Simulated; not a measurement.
**Charge state +1 of V_P in BP (F-43m)**

One charge state (+1) of a vacancy in BP (F-43m), run in a cell of 64 host atoms with 1 P taken out.

Calculated with an electronic-structure code; plane-wave PAW DFT, r2SCAN; relaxation and single points of a defect supercell at fixed charge in a uniform background.

## (1) Set-up

The cell holds 63 atoms: 32 B and 31 P. Cell: a = 9.073 Å, b = 9.073 Å, c = 9.073 Å, α = 90.0°, β = 90.0°, γ = 90.0°. It derives from BP (space group F-43m). Nearest the centre at fractional (0.375, 0.375, 0.625): B26 at 1.96 Å, B41 at 1.96 Å, B12 at 1.96 Å, B56 at 1.96 Å, P14 at 3.21 Å, P13 at 3.21 Å, P15 at 3.21 Å, P7 at 3.21 Å. The cell carries charge +1.

Coordinates:

```xyz
63
Lattice="9.0727 0.0000 0.0000 0.0000 0.0000 -9.0727 0.0000 9.0727 0.0000" Properties=species:S:1:pos:R:3 pbc="T T T"
B     0.0000    0.0000    0.0000
B     0.0000    2.2682   -2.2682
B     2.2682    2.2682    0.0000
B     2.2682    0.0000   -2.2682
P     1.1341    1.1341   -1.1341
P     1.1341    3.4023   -3.4023
P     3.4023    3.4023   -1.1341
P     3.4023    1.1341   -3.4023
B     0.0000    4.5364    0.0000
B     0.0000    6.8046   -2.2682
B     2.2682    6.8046    0.0000
B     2.2682    4.5364   -2.2682
P     1.1341    5.6705   -1.1341
P     1.1341    7.9386   -3.4023
P     3.4023    7.9386   -1.1341
B     0.0000    0.0000   -4.5364
B     0.0000    2.2682   -6.8046
B     2.2682    2.2682   -4.5364
B     2.2682    0.0000   -6.8046
P     1.1341    1.1341   -5.6705
P     1.1341    3.4023   -7.9386
P     3.4023    3.4023   -5.6705
P     3.4023    1.1341   -7.9386
B     0.0000    4.5364   -4.5364
B     0.0000    6.8046   -6.8046
B     2.2682    6.8046   -4.5364
B     2.2682    4.5364   -6.8046
P     1.1341    5.6705   -5.6705
P     1.1341    7.9386   -7.9386
P     3.4023    7.9386   -5.6705
P     3.4023    5.6705   -7.9386
B     4.5364    0.0000    0.0000
B     4.5364    2.2682   -2.2682
B     6.8046    2.2682    0.0000
B     6.8046    0.0000   -2.2682
P     5.6705    1.1341   -1.1341
P     5.6705    3.4023   -3.4023
P     7.9386    3.4023   -1.1341
P     7.9386    1.1341   -3.4023
B     4.5364    4.5364    0.0000
B     4.5364    6.8046   -2.2682
B     6.8046    6.8046    0.0000
B     6.8046    4.5364   -2.2682
P     5.6705    5.6705   -1.1341
P     5.6705    7.9386   -3.4023
P     7.9386    7.9386   -1.1341
P     7.9386    5.6705   -3.4023
B     4.5364    0.0000   -4.5364
B     4.5364    2.2682   -6.8046
B     6.8046    2.2682   -4.5364
B     6.8046    0.0000   -6.8046
P     5.6705    1.1341   -5.6705
P     5.6705    3.4023   -7.9386
P     7.9386    3.4023   -5.6705
P     7.9386    1.1341   -7.9386
B     4.5364    4.5364   -4.5364
B     4.5364    6.8046   -6.8046
B     6.8046    6.8046   -4.5364
B     6.8046    4.5364   -6.8046
P     5.6705    5.6705   -5.6705
P     5.6705    7.9386   -7.9386
P     7.9386    7.9386   -5.6705
P     7.9386    5.6705   -7.9386
```

The host's dielectric constants go in as inputs: 9.31 for the electrons alone, 9.42 with the ions, computed on the host (DFPT, PBEsol, on the r2SCAN cell), and a cell off the functional's own equilibrium shifts the ionic part.

The cell's shortest repeat is 9.1 Å.

## (2) Relaxing the atoms, r2SCAN

Random displacements of about 0.05 Å break the site symmetry at the start, so that the relaxation can reach a distorted minimum if there is one. Forces are taken at one point at (¼, ¼, ¼). The cell holds 1 electron fewer than the neutral one, with a uniform background that keeps it neutral on the whole.

qp1.relax/input.yaml reads:

```yaml
crystal:
  lattice:
    - [4.53637082, 0.0, 0.0]
    - [0.0, 0.0, -4.53637082]
    - [0.0, 4.53637082, 0.0]
  atoms:
    - { symbol: B, position: [0.0, 0.0, 0.0] }
    - { symbol: B, position: [0.0, 0.5, 0.5] }
    - { symbol: B, position: [0.5, 0.0, 0.5] }
    - { symbol: B, position: [0.5, 0.5, 0.0] }
    - { symbol: P, position: [0.25, 0.25, 0.25] }
    - { symbol: P, position: [0.25, 0.75, 0.75] }
    - { symbol: P, position: [0.75, 0.25, 0.75] }
    - { symbol: P, position: [0.75, 0.75, 0.25] }
  supercell: [2, 2, 2]
  defects: [{ vacancy: 15 }]
total_charge: 1
basis:
  ecutwfc: 500
  xc_grid: 2
hamiltonian:
  xc: r2scan
  pseudopotentials: { kind: paw, paw: { folder: soft_1 } }
kpoints:
  mp_grid: { grid: [1, 1, 1], shift: [0.25, 0.25, 0.25] }
scf:
  occupations: { method: fixed }
  max_iter: 60
output:
  forces: true
  charged_corrections: { epsilon: 9.31, static_epsilon: 9.42 }
relax:
  f_tol: 0.02
  max_steps: 80
  random_displacement: { amplitude: 0.05, seed: 8446 }
checkpoint:
  write: "../qp1.relax.run"
  compress: false
  write_wavefunctions: true
  write_every: 100000
```

On the command line:

```console
> dft run input.yaml --threads 4 --pin off --max-ram 7536MiB --backend cpu --events-out ev --progress --plain --runs-dir out
```

Numbers of over 12 decimals in the logs are rounded to 6 here.

The log of the run:

```text
[... repeated set-up lines and file paths are left out, and long positions are rounded to six places ...]
Engine: dft, aarch64-unknown-linux-gnu
Pseudopotentials: kind: paw
Pseudopotential: B, paw, valence charge 3, recommended cutoff 500 eV (meta_gga), soft_1/B.paw
Pseudopotential: P, paw, valence charge 5, recommended cutoff 500 eV (meta_gga), soft_1/P.paw
Functional definition: r2SCAN
  parameter k0 = 0.174
  parameter k1 = 0.065
  parameter a1 = 4.9479
  exchange = r2scan_x(k0 = k0, k1 = k1, a1 = a1)
  correlation = r2scan_c
Crystal: 63 atoms, lattice volume = 746.819 Å³
Basis set: ecut = 500 eV, 18949 PW (Γ), exchange–correlation on 144×144×144 points (8 copies of the dense FFT grid, shifted against one another)
Bands: 188, of which v1, the nominal top of the filled ones, is band 125 counted from 1 (124 counted from 0)
Symmetry: 1 space group operations
k-points: 1
Non-local potential: B, projectors of the file, l = 0: 2, l = 1: 2, l = 2: 1
Non-local potential: P, projectors of the file, l = 0: 2, l = 1: 2, l = 2: 1
PAW form: soft (Blöchl's): semilocal exchange-correlation on the pseudo side does not see the compensation charge
PAW frozen core: B, regenerated for the run's functional (the file was generated under x = pbe(κ = 0.804, μ = 0.219515), c = pbe(β = 0.066725))
PAW frozen core: P, regenerated for the run's functional (the file was generated under x = pbe(κ = 0.804, μ = 0.219515), c = pbe(β = 0.066725))
PAW one-centre angular grid: B, 302 points (default); XC on 223 of its mesh's 2233 points in the sphere
PAW one-centre angular grid: P, 302 points (default); XC on 160 Gauss nodes
Initial density: superposition of atomic densities (chi_scale 0.1, normalization cell, long waves kept (reshape's long-wave potential 0.02 eV rms))
Initial wavefunctions: pseudopotential atomic-orbital guess
Functional: x = r2scan, c = r2scan; τ floored in thin density (d = 2e-4 eV/Å³)
SCF iter   1: F=—  HF=-28588.624981 eV  |F-HF|=—  |Δ(HF+E_count)|=         —  Δρ=8.55e-2  dr2=5.86e1  dr2_τ=6.41e0  ethr=3.10e-3  ⟨swp⟩=6.0  Hψ=748  notcnv=0  defer=60
preconditioner: auto → Resta (q_TF=auto, 2.273 Å⁻¹)  ε∞=4.5  [insulator: Δε(μ)=1.780 eV  Ē_g=11.529 eV  n_scr=146 (ndim 8)  ℏωp=21.5 eV  f_vac=0.000  ε∞_Penn≈4.5]
SCF iter   2: F=—  HF=-28577.862692 eV  |F-HF|=—  |Δ(HF+E_count)|=    1.08e1  Δρ=4.27e-2  dr2=1.29e1  dr2_τ=2.71e-1  ethr=3.10e-3  ⟨swp⟩=3.0  Hψ=327  notcnv=0  defer=61
SCF iter   3: F=—  HF=-28576.600361 eV  |F-HF|=—  |Δ(HF+E_count)|=    1.26e0  Δρ=8.32e-3  dr2=5.67e-1  dr2_τ=2.14e-2  ethr=3.10e-3  ⟨swp⟩=2.0  Hψ=224  notcnv=0  defer=60
SCF iter   4: F=—  HF=-28576.644013 eV  |F-HF|=—  |Δ(HF+E_count)|=   4.37e-2  Δρ=1.60e-3  dr2=2.01e-2  dr2_τ=1.09e-3  ethr=2.27e-4  ⟨swp⟩=2.0  Hψ=292  notcnv=0  defer=61
SCF iter   5: F=—  HF=-28576.650100 eV  |F-HF|=—  |Δ(HF+E_count)|=   6.09e-3  Δρ=4.96e-4  dr2=3.71e-3  dr2_τ=1.29e-4  ethr=8.04e-6  ⟨swp⟩=3.0  Hψ=263  notcnv=0  defer=61
SCF iter   6: F=—  HF=-28576.650576 eV  |F-HF|=—  |Δ(HF+E_count)|=   4.76e-4  Δρ=7.97e-5  dr2=8.37e-5  dr2_τ=2.88e-6  ethr=1.48e-6  ⟨swp⟩=2.0  Hψ=209  notcnv=0  defer=61
SCF iter   7: F=-28576.650571 eV  HF=-28576.650574 eV  |F-HF|=2.75e-6  |Δ(HF+E_count)|=   2.03e-6  Δρ=1.98e-5  dr2=4.93e-6  dr2_τ=2.53e-7  ethr=4.00e-9  ⟨swp⟩=6.0  Hψ=688  notcnv=0
SCF 1 converged in 7 iterations: F = -28576.650571 eV  dr2 = 4.93e-6
  greatest PAW one-centre occupation: 0.765 electrons in one spin orbital (limit 2), on the P atom at site 22 (counted from 0), in its partial waves of l = 0
relax step   1: F+E_penalty+E_count = -28576.65057109 eV  Δ(F+E_penalty+E_count) = +0.000e0 eV  max|allowed force component| = 2.015e0 eV/Å  Δτ_max = 0.0000 Å  (7 SCF iters, dr2 threshold 1.00e-5 eV, accepted)
[... the SCF cycles and remarks between the steps are left out from here to the last step ...]
relax step   2: F+E_penalty+E_count = -28578.21115388 eV  Δ(F+E_penalty+E_count) = -1.561e0 eV  max|allowed force component| = 9.163e-1 eV/Å  Δτ_max = 0.1329 Å  (6 SCF iters, dr2 threshold 1.00e-4 eV, accepted)
relax step   3: F+E_penalty+E_count = -28578.68586983 eV  Δ(F+E_penalty+E_count) = -4.747e-1 eV  max|allowed force component| = 8.987e-2 eV/Å  Δτ_max = 0.0787 Å  (5 SCF iters, dr2 threshold 5.25e-5 eV, accepted)
relax step   4: F+E_penalty+E_count = -28578.68939060 eV  Δ(F+E_penalty+E_count) = -3.521e-3 eV  max|allowed force component| = 4.088e-2 eV/Å  Δτ_max = 0.0313 Å  (6 SCF iters, dr2 threshold 5.05e-7 eV, accepted)
SCF iter   1: F=—  HF=-28578.689759 eV  |F-HF|=—  |Δ(HF+E_count)|=         —  Δρ=3.68e-4  dr2=9.40e-4  dr2_τ=3.88e-4  ethr=7.02e-6  ⟨swp⟩=5.0  Hψ=372  notcnv=0  defer=61
SCF iter   2: F=—  HF=-28578.689899 eV  |F-HF|=—  |Δ(HF+E_count)|=   1.40e-4  Δρ=1.99e-4  dr2=2.20e-4  dr2_τ=1.82e-6  ethr=3.76e-7  ⟨swp⟩=2.0  Hψ=246  notcnv=0  defer=61
SCF iter   3: F=—  HF=-28578.689875 eV  |F-HF|=—  |Δ(HF+E_count)|=   2.42e-5  Δρ=3.37e-5  dr2=8.88e-6  dr2_τ=5.06e-7  ethr=8.80e-8  ⟨swp⟩=3.0  Hψ=258  notcnv=0  defer=60
SCF iter   4: F=—  HF=-28578.690391 eV  |F-HF|=—  |Δ(HF+E_count)|=   5.16e-4  Δρ=8.39e-6  dr2=5.94e-7  dr2_τ=2.28e-8  ethr=3.55e-9  ⟨swp⟩=2.0  Hψ=215  notcnv=0  defer=60
SCF iter   5: F=-28578.690391 eV  HF=-28578.690391 eV  |F-HF|=7.81e-9  |Δ(HF+E_count)|=   1.80e-7  Δρ=2.32e-6  dr2=5.57e-8  dr2_τ=2.73e-9  ethr=4.00e-11  ⟨swp⟩=5.0  Hψ=617  notcnv=0
SCF 5 converged in 5 iterations: F = -28578.690391 eV  dr2 = 5.57e-8
relax step   5: F+E_penalty+E_count = -28578.69039105 eV  Δ(F+E_penalty+E_count) = -1.000e-3 eV  max|allowed force component| = 1.157e-2 eV/Å  Δτ_max = 0.0047 Å  (5 SCF iters, accepted)
NSCF: frozen V_eff on 1 k-points
the band table was solved once a step of the walk had ended and its energy, with any forces and stress, was formed, with the checks that follow a solve (1096 applications of the Hamiltonian). They found nothing against the state; [...]
iter 1 solved again at ethr=2.23e-11 eV; its pass at ethr=3.10e-3 eV (dr2=5.59e-8 eV) is discarded
SCF iter   1: F=—  HF=-28578.690391 eV  |F-HF|=—  |Δ(HF+E_count)|=         —  Δρ=2.32e-6  dr2=5.57e-8  dr2_τ=2.73e-9  ethr=2.23e-11  ⟨swp⟩=1.0  Hψ=525  notcnv=0
SCF iter   2: F=-28578.690391 eV  HF=-28578.690391 eV  |F-HF|=6.72e-9  |Δ(HF+E_count)|=   6.92e-9  Δρ=1.34e-6  dr2=1.23e-8  dr2_τ=3.32e-10  ethr=2.23e-11  ⟨swp⟩=4.0  Hψ=449  notcnv=0
SCF 6 converged in 2 iterations: F = -28578.690391 eV  dr2 = 1.23e-8
NSCF: frozen V_eff on 1 k-points
the band table was solved once a step of the walk had ended and its energy, with any forces and stress, was formed, with the checks that follow a solve (683 applications of the Hamiltonian). They found nothing against the state; [...]
SCF converged after 2 iterations
Free energy (F): -28578.690391 eV
Harris-Foulkes:  -28578.690391 eV  (|F-HF|=6.72e-9)
Internal energy: -28578.690391 eV  (E = F + TS)
E sigma→0 (E₀):  -28578.690391 eV
Fermi energy:    8.349186 eV
--- Per-component energies (eV) ---
  E_band       = 519.669289
  E_kinetic    = 3760.156271
  E_local      = -2168.889953  (includes V_loc(G=0)·N_el)
  E_nonlocal   = 1212.642051
  E_hartree    = 639.020497
  E_xc         = -3162.667624
  E_vxc        = -3397.876338  (∫ρ·V_xc dr)
  E_paw        = -20093.056554  (= ΣΔE_a)
  E_vpaw       = -318.669159  (= ΣTr[D̂ρ^β])
  E_aug_tail   = 0.000009  (compensation charges beyond the density's cutoff)
  E_vtau       = 154.265912  (kinetic-family band-sum trace: ∫τ·v_τ [+ j·A + Jᵃ·Aᵃ] dr)
  E_ewald      = -8762.488828
  E_core_change = -3.406261  (= ΣΔE_core)
  E_smearing   = -0.000000  (= −TS)
  E_closure    = 0.000000  (closes the sum)
  E_deformation_potential = 15.920753  (in the stress; not in F)
  Σ components = -28578.690391   (vs F -28578.690391, Δ=0.00e0)
--- Forces (eV/Å), atoms counted from 1 ---
  atom   1  B      0.00037902     0.00415792    -0.00087693
  atom   2  B      0.00324392     0.00278527     0.00668021
  [... 4 atoms left out ...]
  atom   7  P      0.00227832    -0.00183593     0.00331869
  [... 4 atoms left out ...]
  atom  12  B     -0.00066972    -0.00105858     0.00099564
  atom  13  P     -0.00024945    -0.00152022    -0.00096172
  atom  14  P     -0.00462278     0.00311570     0.00898862
  atom  15  P     -0.00351881     0.00269773     0.00141801
  [... 10 atoms left out ...]
  atom  26  B      0.00093591     0.00172089     0.00117371
  [... 1 atom left out ...]
  atom  28  P     -0.00225884    -0.00808123    -0.00285423
  [... 12 atoms left out ...]
  atom  41  B      0.00153701     0.00381619     0.00131864
  [... 2 atoms left out ...]
  atom  44  P      0.00764030    -0.00800585     0.00337209
  [... 11 atoms left out ...]
  atom  56  B      0.00307569    -0.00350725    -0.00591284
  [... 7 atoms left out ...]
  max |Σ_I F_I| component: 3.11e-3 eV/Å
--- Charged-cell corrections in eV (Makov–Payne, q = +1.000 e, ε = 9.420) ---
  F (periodic)     = -28578.690391  (uncorrected; the corrections below are reported, never added to it)
  E_corr1          = +0.239022  (monopole, q²α_M/2εL)
  F Makov-Payne    = -28578.451369  (F + E_corr1; no measured alignment; for a localised charge, not one spread in a band: unchecked)
  no potential alignment in this run, which stands beside a crystal: run the host's input off dft write-host-input, and read the two finished runs by dft place-levels (neither reads a slab, a wire or a sheet, whose cell leaves a vacuum)
--- Band table (eV) ---
  k-point 0: bands = ["-7.0023", "-6.2722", "-6.2716", "-6.1445", [... 180 left out ...] "15.0284", "15.0865", "15.0866", "15.3483"]
--- Relaxed structure (5 steps of the walk, 5 accepted, 0 SCFs on fresh bases) ---
  F+E_penalty+E_count = -28578.69039105 eV   max|allowed force component| = 1.157e-2 eV/Å
  atoms:
    - { symbol: B, position: [-0.000735, 0.000138, -0.000665] }
    - { symbol: B, position: [-0.001047, 0.249535, 0.248940] }
    [... 4 atoms left out ...]
    - { symbol: P, position: [0.376705, 0.125818, 0.374913] }
    [... 4 atoms left out ...]
    - { symbol: B, position: [0.235664, 0.236575, 0.485710] }
    - { symbol: P, position: [0.124882, 0.125772, 0.626751] }
    - { symbol: P, position: [0.125860, 0.373483, 0.872896] }
    - { symbol: P, position: [0.372591, 0.126735, 0.872897] }
    [... 10 atoms left out ...]
    - { symbol: B, position: [0.239951, 0.509605, 0.758716] }
    [... 1 atom left out ...]
    - { symbol: P, position: [0.125855, 0.623775, 0.622612] }
    [... 12 atoms left out ...]
    - { symbol: B, position: [0.508662, 0.240878, 0.758655] }
    [... 2 atoms left out ...]
    - { symbol: P, position: [0.622866, 0.126732, 0.622595] }
    [... 11 atoms left out ...]
    - { symbol: B, position: [0.508637, 0.509501, 0.490043] }
    [... 7 atoms left out ...]
```

It took 63 s on 4 threads of Arm Neoverse V1, shared host; peak memory 1.4 GiB.

The steps of the relaxation:

| step | energy less that of the first step (eV) | largest force component (eV/Å) |
| --- | --- | --- |
| 1 | 0.0000 | 2.0149 |
| 2 | -1.5606 | 0.9163 |
| 3 | -2.0353 | 0.0899 |
| 4 | -2.0388 | 0.0409 |
| 5 | -2.0398 | 0.0116 |

The atoms that moved most (Å, from the sites as typed, ahead of the random displacement, the mean shift of all atoms taken out):

| atom | dx | dy | dz | length |
| --- | --- | --- | --- | --- |
| B12 | -0.124 | -0.124 | 0.124 | 0.214 |
| B26 | -0.085 | 0.085 | -0.085 | 0.147 |
| B41 | 0.085 | 0.085 | 0.085 | 0.147 |
| B56 | 0.085 | -0.084 | -0.084 | 0.146 |
| P44 | -0.013 | -0.016 | -0.014 | 0.025 |
| P14 | 0.014 | -0.013 | 0.016 | 0.025 |
| P22 | -0.016 | 0.014 | 0.013 | 0.025 |
| P15 | -0.016 | -0.013 | -0.014 | 0.025 |

The largest force component ends at 0.0116 eV/Å, within the tolerance of 0.02 eV/Å. The energy fell by 2.04 eV, counted from the randomly displaced start.

Neighbours of the ideal centre at the end:

| atom | distance (Å) |
| --- | --- |
| B41 | 2.103 |
| B56 | 2.111 |
| B26 | 2.113 |
| B12 | 2.185 |
| P44 | 3.183 |
| P15 | 3.183 |
| P14 | 3.189 |
| P37 | 3.189 |
| P45 | 3.191 |
| P22 | 3.194 |
| P28 | 3.194 |
| P60 | 3.197 |
| P30 | 3.197 |
| P7 | 3.203 |
| P13 | 3.204 |
| P6 | 3.209 |

(Part 1 of 2 ends here.)

[Logs are printed without paths, hosts, clocks, repeated set-up lines and the standing remarks that a program may print on its own settings, such as how far it seeks lower states.]

[Hosts, paths, dates, database ids (printed as entryN), source tags and the programs' standing remarks are cut or masked in the printed files.]

[A defect's name tells the site on which it was built; relaxed atoms can leave that site.]

[For some hosts the program warned that the k-mesh of the response run may be too coarse for force constants and the static dielectric constant; such warnings are not shown here.]
